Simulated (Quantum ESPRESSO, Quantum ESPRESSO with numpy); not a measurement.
# RbH: band edges, effective masses and transport, part 5 of 5

How do electrons and holes move in RbH? Find the band edges, their curvature and the transport coefficients against doping.

Quantum ESPRESSO 7.5; DFT LDA, scalar-relativistic, plane waves, PseudoDojo norm-conserving pseudopotentials.

So far. Step 6 (Bands along a path): On this path the gap is direct, 2.43 eV, with the valence top at L and the conduction bottom at L. Step 7 (Effective masses): The refined gap is 2.426 eV, within a few meV of the value on the ground-state mesh.

The database entry behind the starting cell differs from later determinations by our own check (0.1 to 0.3 % short, probably kX units), so it need not match the best structure at ambient conditions.

## Step 8: Transport from the interpolated bands

The bands are interpolated by star functions and summed on a fine mesh. With rigid bands and one relaxation time τ, the Seebeck coefficient is free of τ and the conductivities scale with it.

This step: DFT LDA, scalar-relativistic, plane waves, PseudoDojo norm-conserving pseudopotentials (Quantum ESPRESSO with numpy post-processing).

This step gave:

```yaml
hole_density_of_states_mass_at_300_k: 2.3 m_e, all valleys
electron_density_of_states_mass_at_300_k: 1.16 m_e, all valleys; rough where light
gap_used: 2.426 eV
```

Rigid bands, constant relaxation time; rows that the mesh does not resolve are left out; x, y and z agree. Transport, by row, the first 40 of 48 rows:

```
T (K)  doping (cm^-3, + holes)  mu - E_VBM (eV)  S x (uV/K)  sigma/tau x (1/(Ω m s))  kappa_e/tau x (W/(m K s))  S² sigma/tau x (W/(m K² s))  R_H, B along z (cm³/C)  Lorenz number (1e-8 V²/K²)  conductivity mass (m_e)  minority/majority carriers  mean S with tau ~ 1/DOS (uV/K)
  300                 -1.00e21             2.72       -35.9                  5.62e19                    4.01e14                      7.23e10                -0.00593                        2.38                    0.501                    1.80e-47                           -19.8
  300                 -3.00e20            2.559       -75.7                  1.81e19                    1.21e14                      1.04e11                 -0.0197                        2.23                    0.466                    3.00e-44                           -49.7
  300                 -1.00e20            2.483      -137.6                  6.22e18                    3.81e13                      1.18e11                 -0.0589                        2.04                    0.453                    1.70e-42                          -101.7
  300                 -3.00e19            2.433        -226                  1.89e18                    1.09e13                      9.66e10                  -0.196                        1.92                    0.447                    3.90e-41                          -183.6
  300                 -1.00e19            2.399      -315.8                  6.33e17                    3.55e12                      6.31e10                  -0.587                        1.87                    0.445                    4.40e-40                          -270.6
  300                 -3.00e18            2.366      -417.8                  1.90e17                    1.06e12                      3.32e10                   -1.95                        1.85                    0.445                    5.20e-39                          -371.4
  300                 -1.00e18            2.337      -511.9                  6.34e16                    3.51e11                      1.66e10                   -5.86                        1.85                    0.444                    4.80e-38                          -465.2
  300                 -1.00e17            2.277      -710.1                  6.34e15                    3.51e10                       3.20e9                   -58.6                        1.84                    0.444                    4.90e-36                          -663.3
  300                  1.00e17           0.1751       796.8                  3.65e15                    2.00e10                       2.32e9                    47.8                        1.83                    0.773                    4.90e-36                           744.1
  300                  1.00e18           0.1154       598.5                  3.65e16                    2.00e11                      1.31e10                    4.78                        1.83                    0.773                    4.80e-38                           545.8
  300                  3.00e18           0.0868         504                  1.09e17                    6.00e11                      2.78e10                    1.59                        1.83                    0.773                    5.30e-39                           451.5
  300                  1.00e19            0.055         401                  3.64e17                    2.00e12                      5.85e10                   0.478                        1.83                    0.774                    4.70e-40                           348.8
  300                  3.00e19           0.0246       308.3                  1.09e18                    6.05e12                      1.03e11                   0.159                        1.85                    0.777                    4.80e-41                             257
  300                  1.00e20          -0.0133       211.2                  3.57e18                    2.05e13                      1.59e11                  0.0478                        1.91                    0.789                    3.30e-42                           162.5
  300                  3.00e20          -0.0596         133                  1.03e19                    6.31e13                      1.83e11                  0.0159                        2.04                    0.818                    1.90e-43                            89.3
  300                  1.00e21          -0.1418        70.5                  3.10e19                    2.08e14                      1.54e11                  0.0047                        2.24                     0.91                    2.30e-45                            33.8
  600                 -1.00e21            2.712       -70.4                  5.56e19                    7.47e14                      2.75e11                -0.00594                        2.24                    0.507                    4.50e-24                           -41.5
  600                 -3.00e20            2.542      -135.2                  1.78e19                    2.17e14                      3.24e11                 -0.0197                        2.04                    0.476                    4.00e-22                           -96.8
  600                 -1.00e20             2.45      -214.6                  6.05e18                    6.95e13                      2.79e11                 -0.0591                        1.91                    0.466                    7.20e-21                          -170.6
  600                 -3.00e19            2.374      -312.4                  1.83e18                    2.04e13                      1.79e11                  -0.197                        1.86                    0.462                    1.00e-19                          -265.6
  600                 -1.00e19            2.313      -405.3                  6.12e17                    6.76e12                      1.01e11                   -0.59                        1.84                     0.46                    1.00e-18                          -357.5
  600                 -3.00e18             2.25      -508.4                  1.84e17                    2.02e12                      4.75e10                   -1.97                        1.83                     0.46                    1.10e-17                          -460.3
  600                 -1.00e18            2.193      -602.9                  6.13e16                    6.74e11                      2.23e10                    -5.9                        1.83                     0.46                    1.00e-16                          -554.7
  600                 -1.00e17            2.073      -801.2                  6.13e15                    6.73e10                       3.93e9                     -59                        1.83                     0.46                    1.00e-14                          -752.9
  600                  1.00e17           0.4087       893.3                  3.25e15                    3.53e10                       2.59e9                    47.9                        1.81                    0.867                    1.00e-14                           832.3
  600                  1.00e18           0.2896       694.9                  3.25e16                    3.53e11                      1.57e10                    4.79                        1.81                    0.867                    1.00e-16                           633.9
  600                  3.00e18           0.2327       600.3                  9.75e16                    1.06e12                      3.51e10                     1.6                        1.81                    0.867                    1.20e-17                           539.3
  600                  1.00e19             0.17       496.8                  3.25e17                    3.53e12                      8.01e10                   0.479                        1.81                    0.868                    1.00e-18                           435.9
  600                  3.00e19            0.112       402.9                  9.71e17                    1.06e13                      1.58e11                    0.16                        1.82                     0.87                    1.10e-19                           342.1
  600                  1.00e20           0.0455       301.7                  3.20e18                    3.54e13                      2.92e11                  0.0478                        1.84                    0.879                    9.30e-21                           241.4
  600                  3.00e20          -0.0228       214.1                  9.36e18                    1.06e14                      4.29e11                  0.0159                         1.9                    0.904                    8.20e-22                           154.7
  600                  1.00e21          -0.1203       131.3                  2.86e19                    3.49e14                      4.94e11                 0.00469                        2.03                    0.984                    3.70e-23                            72.9
  900                 -1.00e21            2.698      -101.2                  5.46e19                    1.04e15                      5.60e11                -0.00596                        2.12                    0.516                    4.30e-16                           -63.6
  900                 -3.00e20            2.514        -179                  1.73e19                    3.03e14                      5.55e11                 -0.0198                        1.95                    0.488                    1.60e-14                          -134.3
  900                 -1.00e20            2.399      -264.7                  5.88e18                    9.88e13                      4.12e11                 -0.0593                        1.87                     0.48                    2.10e-13                          -216.6
  900                 -3.00e19            2.295        -365                  1.78e18                    2.93e13                      2.36e11                  -0.198                        1.84                    0.476                    2.60e-12                          -315.5
  900                 -1.00e19            2.207      -458.7                  5.93e17                    9.75e12                      1.25e11                  -0.593                        1.83                    0.475                    2.40e-11                          -408.7
  900                 -3.00e18            2.112      -562.1                  1.78e17                    2.92e12                      5.62e10                   -1.98                        1.82                    0.475                    2.80e-10                          -511.9
  900                 -1.00e18            2.027      -656.7                  5.93e16                    9.73e11                      2.56e10                   -5.93                        1.82                    0.475                     2.50e-9                          -606.4
  900                 -1.00e17            1.848        -855                  5.93e15                    9.73e10                       4.34e9                   -59.3                        1.82                    0.475                     2.50e-7                          -804.8
```

Mean of the diagonal. Table of Seebeck coefficient by p-type doping:

```
p-type doping (cm^-3)  300 K (μV/K)  600 K (μV/K)  900 K (μV/K)
               1.0e17           797           893           954
               1.0e18           598           695           755
               3.0e18           504           600           660
               1.0e19           401           497           557
               3.0e19           308           403           463
               1.0e20           211           302           360
               3.0e20           133           214           270
               1.0e21          70.5           131           179
```

The density of states by energy, zero at the valence-band maximum; read off at these points:

```
energy (eV)  density of states (states/eV/cell)
      -1.40                               0.333
      -1.20                               0.491
      -1.00                                1.56
      -0.80                                1.75
      -0.60                                2.60
      -0.40                                2.38
      -0.20                               0.709
       0.00                               0.038
       0.20                                   0
       0.40                                   0
       0.60                                   0
       0.80                                   0
       1.00                                   0
       1.20                                   0
       1.40                                   0
       1.60                                   0
       1.80                                   0
       2.00                                   0
       2.20                                   0
       2.40                                   0
       2.60                               0.178
       2.80                               0.312
       3.00                               0.419
       3.20                               0.589
       3.40                               0.674
       3.60                                1.01
       3.74                                1.22
       3.80                                1.19
```

Settings: bands on 20×20×20 points, 1607 star functions (5 a point), sums on 120×120×120; no shift of the gap.

The thermal density-of-states mass of electrons, 1.2 mₑ, agrees with 1.1 mₑ from the curvature and the valley count.

## Step 9: What came out

| Quantity | Value |
| --- | --- |
| gap | 2.426 eV, direct |
| valence-band maximum | L |
| conduction-band minimum | L |
| electron masses (mₑ) | 0.286, 0.573, 0.573 |
| electron valleys | 4 |
| hole masses (mₑ) | 0.352, 1.35, 1.35 |
| hole valleys | 4 |
| Seebeck coefficient at 300 K, n-type 1e19 cm⁻³ (x, y, z) | -316, -316, -316 µV/K |
| Seebeck coefficient at 300 K, p-type 1e19 cm⁻³ (x, y, z) | 401, 401, 401 µV/K |

What this shows: RbH has a direct gap of 2.43 eV at this level, from L to L, with conductivity masses of 0.43 mₑ (from the curvature) for electrons and 0.69 mₑ for holes. The conduction valley is anisotropic: its heaviest mass is 2.0 times its lightest. At 1e20 cm⁻³ and 300 K the power factor over τ is larger for holes, by a factor of 1.3; equal relaxation times are assumed, which favours heavy bands. Between 1e17 and 1e18 cm⁻³ the Seebeck coefficient of holes falls by 198 µV/K, the (k/e) ln 10 = 198 µV/K a decade of a non-degenerate gas. Semilocal functionals usually give gaps that are too small, and light masses that are too light along with them. Spin–orbit coupling is left out, which can shift and split bands of the heavier elements.

Wall times in the study that this comes from, which may hold more runs than are used here (Quantum ESPRESSO's pw.x, LDA, RbH, 2 atoms, cutoff 74 Ry), all on 4 MPI ranks of Arm Neoverse V1, shared host:

| run | k-mesh | dense mesh | runs | wall time |
| --- | --- | --- | --- | --- |
| SCF | 6×6×6 | – | 2 | 2.6 to 3.1 s each |
| cell relaxation | 6×6×6 | – | 1 | 20 s |
| states at fixed density | 20×20×20 | 20×20×20 | 1 | 41 s |
| bands at fixed density | – | – | 2 | 9.2 to 18 s each |

Each time is that of one step. Some steps read the files of earlier runs, which need not all be listed here.

[Launcher and loader lines and one remark on files are left out of these logs.]

[Logs are printed without paths, hosts, clocks, repeated set-up lines and the standing remarks that a program may print on its own settings, such as how far it seeks lower states.]

[Hosts, paths, dates, database ids (printed as entryN), source tags and the programs' standing remarks are cut or masked in the printed files.]
